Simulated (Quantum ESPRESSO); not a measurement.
# TaC (Fm-3m): zone-centre phonons

Aim: the zone-centre modes of TaC (Fm-3m).

Program: Quantum ESPRESSO 7.5. Level of theory: DFT LDA, scalar-relativistic, plane waves, PseudoDojo norm-conserving pseudopotentials. Results are calculated unless marked as measured.

The database entry behind the starting cell differs from later determinations by our own check (0.1 to 0.3 % short, probably kX units), so it need not match the best structure at ambient conditions.

## (1) Set-up

Symmetry: Fm-3m, No. 225, cubic system. The conventional cell has a = 4.446 Å, b = 4.446 Å, c = 4.446 Å, α = 90.00°, β = 90.00°, γ = 90.00°. Nearest to Ta lie 6 C at 2.22 Å. C has 6 Ta at 2.22 Å nearest. Farther neighbours are not listed.

## (2) A first look

A cheap run with smearing and empty bands tells whether the crystal has a gap, which decides between fixed occupations and smearing later on.

Contents of probe.in:

```
 &control
    calculation='scf',
    prefix='x',
    outdir='./tmp',
    pseudo_dir='./pseudo',
    tprnfor=.true.,
    tstress=.true.,
    verbosity='high',
 /
 &system
    ibrav=0,
    nat=2,
    ntyp=2,
    ecutwfc=82.0,
    occupations='smearing',
    smearing='gaussian',
    degauss=0.01,
 /
 &electrons
    conv_thr=1.0d-07,
    mixing_beta=0.7,
    electron_maxstep=100,
 /
ATOMIC_SPECIES
 Ta    180.9479  Ta.upf
 C      12.0110  C.upf
CELL_PARAMETERS angstrom
     0.000000000    2.223000000    2.223000000
     2.223000000    0.000000000    2.223000000
     2.223000000    2.223000000    0.000000000
ATOMIC_POSITIONS crystal
 Ta     0.000000000   0.000000000   0.000000000
 C      0.500000000   0.500000000   0.500000000
K_POINTS automatic
 8 8 8 0 0 0
```

The run is started by

```bash
> OMP_NUM_THREADS=1 mpirun -n 4 pw.x -nk 4 -in probe.in > probe.out
```

What it wrote:

```text
[banners, grids, parts of the stress and lines that vanish by symmetry left out]
Program PWSCF v.7.5
     Message from routine setup:
     using ibrav=0 with symmetry is DISCOURAGED, use correct ibrav instead
[...]
kinetic-energy cutoff     =      82.0000  Ry
     charge density cutoff     =     328.0000  Ry
     scf convergence threshold =      1.0E-07
[...]
Exchange-correlation= SLA  PW   NOGX NOGC
                           (   1   4   0   0   0   0   0)
[...]
48 Sym. Ops., with inversion, found
[...]
(     0          1          0      )
                  (     0          0          1      )
[...]
( -0.0000000  1.0000000  0.0000000 )
                  ( -0.0000000  0.0000000  1.0000000 )
[...]
(     1          0         -1      )
                  (     0          0         -1      )
[...]
(  0.0000000 -1.0000000 -0.0000000 )
[...]
(    -1          1          0      )
                  (     0          1         -1      )
[...]
( -1.0000000  0.0000000 -0.0000000 )
                  ( -0.0000000  1.0000000 -0.0000000 )
[...]
number of k points=    29  Gaussian smearing, width (Ry)=  0.0100
[...]
End of self-consistent calculation
[...]
the Fermi energy is    19.8100 ev
!    total energy              =    -142.49703843 Ry
[...]
convergence has been achieved in   9 iterations
[...]
atom    1 type  1   force =    -0.00000000    0.00000000   -0.00000000
     atom    2 type  2   force =    -0.00000000    0.00000000    0.00000000
[...]
Total force =     0.000000     Total SCF correction =     0.000000
[...]
total   stress  (Ry/bohr**3)                   (kbar)     P=      -92.08
[...]
XML data file, charge density, pseudopotentials, collected wavefunctions

   JOB DONE.
```

Run time: 16 s. Hardware: 4 MPI ranks of Intel Xeon at 2.50GHz (Skylake/Cascade Lake), shared host; 46 s of CPU time.

This step gave:

* volume per atom: 10.99 Å³
* pressure: -9.208 GPa
* gap on the k-mesh: 0 eV

No gap opens on this mesh, so smearing is kept; the start stands at -9.2 GPa.

## (3) Relaxation

The relaxation runs at a cutoff a fifth above that of the response, since stress converges more slowly with the basis than frequencies do. Forces and stress are brought to rest with tight thresholds.

Contents of relax.in:

```
 &control
    calculation='vc-relax',
    prefix='x',
    outdir='./tmp',
    pseudo_dir='./pseudo',
    tprnfor=.true.,
    tstress=.true.,
    forc_conv_thr=2.0d-05,
    etot_conv_thr=1.0d-07,
    nstep=40,
 /
 &system
    ibrav=0,
    nat=2,
    ntyp=2,
    ecutwfc=98,
    occupations='smearing',
    smearing='mv',
    degauss=0.02,
 /
 &electrons
    conv_thr=1.0d-11,
    mixing_beta=0.7,
    electron_maxstep=100,
 /
 &ions
 /
 &cell
    press_conv_thr=0.2,
 /
ATOMIC_SPECIES
 Ta    180.9479  Ta.upf
 C      12.0110  C.upf
CELL_PARAMETERS angstrom
     0.000000000    2.223000000    2.223000000
     2.223000000    0.000000000    2.223000000
     2.223000000    2.223000000    0.000000000
ATOMIC_POSITIONS crystal
 Ta     0.000000000   0.000000000   0.000000000
 C      0.500000000   0.500000000   0.500000000
K_POINTS automatic
 14 14 14 0 0 0
```

The run is started by

```bash
> OMP_NUM_THREADS=1 mpirun -n 4 pw.x -nk 4 -in relax.in > relax.out
```

What it wrote:

```text
[banners, grids, parts of the stress and lines that vanish by symmetry left out]
[banner, memory and clock lines left out]
Program PWSCF v.7.5

[...]
kinetic-energy cutoff     =      98.0000  Ry
     charge density cutoff     =     392.0000  Ry
     scf convergence threshold =      1.0E-11
[...]
energy convergence thresh.=      1.0E-07
     force convergence thresh. =      2.0E-05
     press convergence thresh. =      2.0E-01
     Exchange-correlation= SLA  PW   NOGX NOGC
                           (   1   4   0   0   0   0   0)
[...]
48 Sym. Ops., with inversion, found
[...]
number of k points=   104  Marzari-Vanderbilt smearing, width (Ry)=  0.0200
[...]
End of self-consistent calculation
[...]
the Fermi energy is    19.6827 ev
!    total energy              =    -142.49708843 Ry
[...]
convergence has been achieved in  15 iterations
[...]
atom    1 type  1   force =     0.00000000   -0.00000000    0.00000000
     atom    2 type  2   force =     0.00000000   -0.00000000   -0.00000000
     Total force =     0.000000     Total SCF correction =     0.000000
[...]
total   stress  (Ry/bohr**3)                   (kbar)     P=      -91.23
[...]
number of bfgs steps    =   0
[...]
CELL_PARAMETERS (angstrom)
[...]
ATOMIC_POSITIONS (crystal)
Ta              -0.0000000000        0.0000000000       -0.0000000000
C                0.5000000000        0.5000000000        0.5000000000
[...]
New effective cutoffs (rho, wfc):  403.34  101.11
[...]
End of self-consistent calculation
[...]
the Fermi energy is    20.7154 ev
!    total energy              =    -142.49761647 Ry
[...]
convergence has been achieved in   8 iterations
[...]
atom    1 type  1   force =     0.00000000    0.00000000    0.00000000
     atom    2 type  2   force =     0.00000000   -0.00000000    0.00000000
     Total force =     0.000000     Total SCF correction =     0.000000
[...]
total   stress  (Ry/bohr**3)                   (kbar)     P=       75.07
[...]
number of bfgs steps    =   1
[...]
CELL_PARAMETERS (angstrom)
[...]
ATOMIC_POSITIONS (crystal)
Ta              -0.0000000000        0.0000000000       -0.0000000000
C                0.5000000000        0.5000000000        0.5000000000
[...]
New effective cutoffs (rho, wfc):  397.76   99.71
[...]
End of self-consistent calculation
[...]
the Fermi energy is    20.2508 ev
!    total energy              =    -142.49833318 Ry
[...]
convergence has been achieved in  10 iterations
[...]
atom    1 type  1   force =     0.00000000   -0.00000000    0.00000000
     atom    2 type  2   force =     0.00000000    0.00000000    0.00000000
     Total force =     0.000000     Total SCF correction =     0.000000
[...]
total   stress  (Ry/bohr**3)                   (kbar)     P=       -3.07
[...]
number of bfgs steps    =   2
[...]
CELL_PARAMETERS (angstrom)
[...]
ATOMIC_POSITIONS (crystal)
[...]
New effective cutoffs (rho, wfc):  397.98   99.77
[...]
End of self-consistent calculation
[...]
the Fermi energy is    20.2691 ev
!    total energy              =    -142.49833446 Ry
[...]
convergence has been achieved in   7 iterations
[...]
atom    1 type  1   force =    -0.00000000    0.00000000    0.00000000
     atom    2 type  2   force =     0.00000000   -0.00000000   -0.00000000
     Total force =     0.000000     Total SCF correction =     0.000000
[...]
total   stress  (Ry/bohr**3)                   (kbar)     P=       -0.10
[...]
number of bfgs steps    =   3
[...]
small trust_radius: resetting bfgs history
[...]
CELL_PARAMETERS (angstrom)
[...]
ATOMIC_POSITIONS (crystal)
[...]
New effective cutoffs (rho, wfc):  398.00   99.77
[...]
End of self-consistent calculation
[...]
the Fermi energy is    20.2701 ev
!    total energy              =    -142.49833446 Ry
[...]
convergence has been achieved in   4 iterations
[...]
atom    1 type  1   force =    -0.00000000    0.00000000    0.00000000
     atom    2 type  2   force =    -0.00000000    0.00000000    0.00000000
     Total force =     0.000000     Total SCF correction =     0.000000
[...]
total   stress  (Ry/bohr**3)                   (kbar)     P=        0.08
[...]
bfgs converged in   5 scf cycles and   4 bfgs steps
[...]
End of BFGS Geometry Optimization
     Final enthalpy           =    -142.4983344614 Ry
     File ./tmp/x.bfgs deleted, as requested
[...]
CELL_PARAMETERS (angstrom)
[...]
ATOMIC_POSITIONS (crystal)
Ta               0.0000000000        0.0000000000       -0.0000000000
C                0.5000000000        0.5000000000        0.5000000000
[...]
Final scf calculation at the relaxed structure.
[...]
kinetic-energy cutoff     =      98.0000  Ry
     charge density cutoff     =     392.0000  Ry
     scf convergence threshold =      1.0E-13
[...]
press convergence thresh. =      2.0E-01
     Exchange-correlation= SLA  PW   NOGX NOGC
                           (   1   4   0   0   0   0   0)
[...]
48 Sym. Ops., with inversion, found
[...]
number of k points=   104  Marzari-Vanderbilt smearing, width (Ry)=  0.0200
[...]
End of self-consistent calculation
[...]
the Fermi energy is    20.2701 ev
!    total energy              =    -142.49833113 Ry
[...]
convergence has been achieved in  14 iterations
[...]
atom    1 type  1   force =     0.00000000    0.00000000   -0.00000000
     atom    2 type  2   force =    -0.00000000   -0.00000000    0.00000000
     Total force =     0.000000     Total SCF correction =     0.000000
[...]
total   stress  (Ry/bohr**3)                   (kbar)     P=        0.08
[...]
XML data file, charge density, pseudopotentials, collected wavefunctions
```

Run time: 6 min. Hardware: 4 MPI ranks.

Step by step:

```
step  energy less that of the first step (eV)  largest force (eV/Å)  pressure (GPa)  volume (Å³)
   1                                   0.0000                0.0000           -9.12        21.97
   2                                  -0.0072                0.0000            7.51        20.96
   3                                  -0.0169                0.0000           -0.31        21.41
   4                                  -0.0170                0.0000           -0.01        21.39
   5                                  -0.0170                0.0000            0.01        21.39
   6                                  -0.0169                0.0000            0.01        21.39
```

```
conventional cell, symmetrised  before  after  change
                         a (Å)   4.446  4.406  -0.9 %
                         b (Å)   4.446  4.406  -0.9 %
                         c (Å)   4.446  4.406  -0.9 %
              volume (Å³/atom)   10.99  10.69  -2.7 %
```

Final coordinates:

```
Ta C
1.0
     0.00000    2.20318    2.20318
     2.20318    0.00000    2.20318
     2.20318    2.20318    0.00000
Ta C
1 1
Direct
  0.00000 0.00000 0.00000
  0.50000 0.50000 0.50000
```

The last row of the table of steps is pw.x's closing run on a basis chosen anew for the final cell, so its energy can jump.

Numbers from this step:

```
volume per atom : 10.69 Å³
pressure        : 0.008 GPa
```

The volume changes by -2.7 % from the cell with which this run began.

## (4) Ground state

The response is built on this ground state, so it is converged far tighter than an energy would need. Smearing stays on, as the first look found no gap above 0.3 eV.

Contents of scf.in:

```
 &control
    calculation='scf',
    prefix='x',
    outdir='./tmp',
    pseudo_dir='./pseudo',
    tprnfor=.true.,
    tstress=.true.,
 /
 &system
    ibrav=0,
    nat=2,
    ntyp=2,
    ecutwfc=82.0,
    occupations='smearing',
    smearing='mv',
    degauss=0.02,
 /
 &electrons
    conv_thr=1.0d-12,
    mixing_beta=0.7,
    electron_maxstep=100,
 /
ATOMIC_SPECIES
 Ta    180.9479  Ta.upf
 C      12.0110  C.upf
CELL_PARAMETERS angstrom
     0.000000000    2.203183110    2.203183110
     2.203183110    0.000000000    2.203183110
     2.203183110    2.203183110    0.000000000
ATOMIC_POSITIONS crystal
 Ta     0.000000000   0.000000000   0.000000000
 C      0.500000000   0.500000000   0.500000000
K_POINTS automatic
 14 14 14 0 0 0
```

The run is started by

```bash
> OMP_NUM_THREADS=1 mpirun -n 4 pw.x -nk 4 -in scf.in > scf.out
```

What it wrote:

```text
[banners, grids, parts of the stress and lines that vanish by symmetry left out]
[banner, memory and clock lines left out]
Program PWSCF v.7.5

[...]
kinetic-energy cutoff     =      82.0000  Ry
     charge density cutoff     =     328.0000  Ry
     scf convergence threshold =      1.0E-12
[...]
Exchange-correlation= SLA  PW   NOGX NOGC
                           (   1   4   0   0   0   0   0)
[...]
48 Sym. Ops., with inversion, found
[...]
number of k points=   104  Marzari-Vanderbilt smearing, width (Ry)=  0.0200
[...]
End of self-consistent calculation
[...]
the Fermi energy is    20.2702 ev
!    total energy              =    -142.49826245 Ry
[...]
convergence has been achieved in  14 iterations
[...]
atom    1 type  1   force =    -0.00000000    0.00000000    0.00000000
     atom    2 type  2   force =    -0.00000000   -0.00000000    0.00000000
     Total force =     0.000000     Total SCF correction =     0.000000
[...]
total   stress  (Ry/bohr**3)                   (kbar)     P=       -0.52
[...]
XML data file, charge density, pseudopotentials, collected wavefunctions
```

Run time: 77 s. Hardware: 4 MPI ranks; 3.4 min of CPU time.

This step gave:

- pressure: -0.05200 GPa

The cell stands at -0.052 GPa, close enough for phonons.

(Continued in part 2 of 2.)

[Host names and launcher messages were left out of these logs when they were recorded.]

[Logs are printed without paths, hosts, clocks, repeated set-up lines and the standing remarks that a program may print on its own settings, such as how far it seeks lower states.]

[Hosts, paths, dates, database ids (printed as entryN), source tags and the programs' standing remarks are cut or masked in the printed files.]
